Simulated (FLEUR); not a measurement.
## FeCo (Wairauite): energy less that of the parallel start, no spin polarisation against volume factor, fitted and tested on a withheld row

System: FeCo (Wairauite), 1 Fe and 1 Co in the cell, space group Pm-3m. From the study “How the volume moves the moments of FeCo (Wairauite)”.

Method: LDA (VWN); all-electron FLAPW, Dirac cores, scalar-relativistic bands (FLEUR MaX-R8.1). Settings shared by all rows: kmax 3.76 1/bohr, hist occupations, smearing width 0.05 eV. The opposed order is one of several, taken for its small cell; another can lie lower, so the scan does not name the ground state. Atoms were not relaxed at any point.

Computed values, one withheld:

```csv
volume factor,"energy less that of the parallel start, no spin polarisation (meV a seeded atom)"
0.88,316.0
0.91,359.2
0.94,400.5
0.97,439.5
1,477.3
1.03,512.7
1.06,?
1.09,578.4
1.12,609.6
```

What energy less that of the parallel start, no spin polarisation should the row at volume factor = 1.06 hold? Fit a suitable law to the other rows.

**Law.** No simple law fixes this dependence; over a few percent of strain it is smooth while the state stays the same, so an empirical parabola in s = factor − 1 is fitted. In symbols, y = c0 + c1 s + c2 s², with energy less that of the parallel start, no spin polarisation in meV a seeded atom.

**Fit.** Least squares on 8 rows gives c0 = 477.107, c1 = 1220.96 and c2 = -999.9.

```csv
volume factor,s,computed,fit,computed − fit
0.88,-0.12,316.0,316.19,-0.19
0.91,-0.09,359.2,359.12,0.08
0.94,-0.06,400.5,400.25,0.25
0.97,-0.03,439.5,439.58,-0.08
1,0,477.3,477.11,0.19
1.03,0.03,512.7,512.84,-0.14
1.09,0.09,578.4,578.89,-0.49
1.12,0.12,609.6,609.22,0.38
```

At s = 0 the slope is 12.2 meV a seeded atom for each percent of the factor.

**Prediction.** At volume factor = 1.06, s = 0.06, so the law predicts 546.76 meV a seeded atom. The computed value is 546.2 meV a seeded atom, 0.56 below the prediction (0.1 % of it). The row lies between fitted rows, so this is an interpolation. The miss is 2.1 times the rms residual of the fit, 0.26.

Measured cost of this study's runs, whether or not they are used above (FLEUR, FeCo), all on 4 MPI ranks of Arm Neoverse V1, shared host:

| run | level | atoms | k-mesh | runs | wall time |
| --- | --- | --- | --- | --- | --- |
| SCF | LDA, LAPW, spin-polarised | 2 | 10×10×10 | 9 | 8.6 to 10 s each |
| SCF | LDA, LAPW, spin-polarised | 4 | 10×5×10 | 6 | 3.6 to 4.4 min each |
| SCF | LDA, LAPW | 2 | 10×10×10 | 9 | 4.3 to 5.5 s each |
| SCF (not converged) | LDA, LAPW, spin-polarised | 4 | 10×5×10 | 3 | 7.6 to 8.3 min each |

[Logs and program files are shortened in this print: banners, set-up blocks, solver, clock and traceback lines can be left out without a mark of their own.]

[Logs are printed without paths, hosts, clocks, repeated set-up lines and the standing remarks that a program may print on its own settings, such as how far it seeks lower states.]

[Hosts, paths, dates, database ids (printed as entryN), source tags and the programs' standing remarks are cut or masked in the printed files.]

[Where a cell is said to come from a database of computed structures, the database is the Materials Project.]
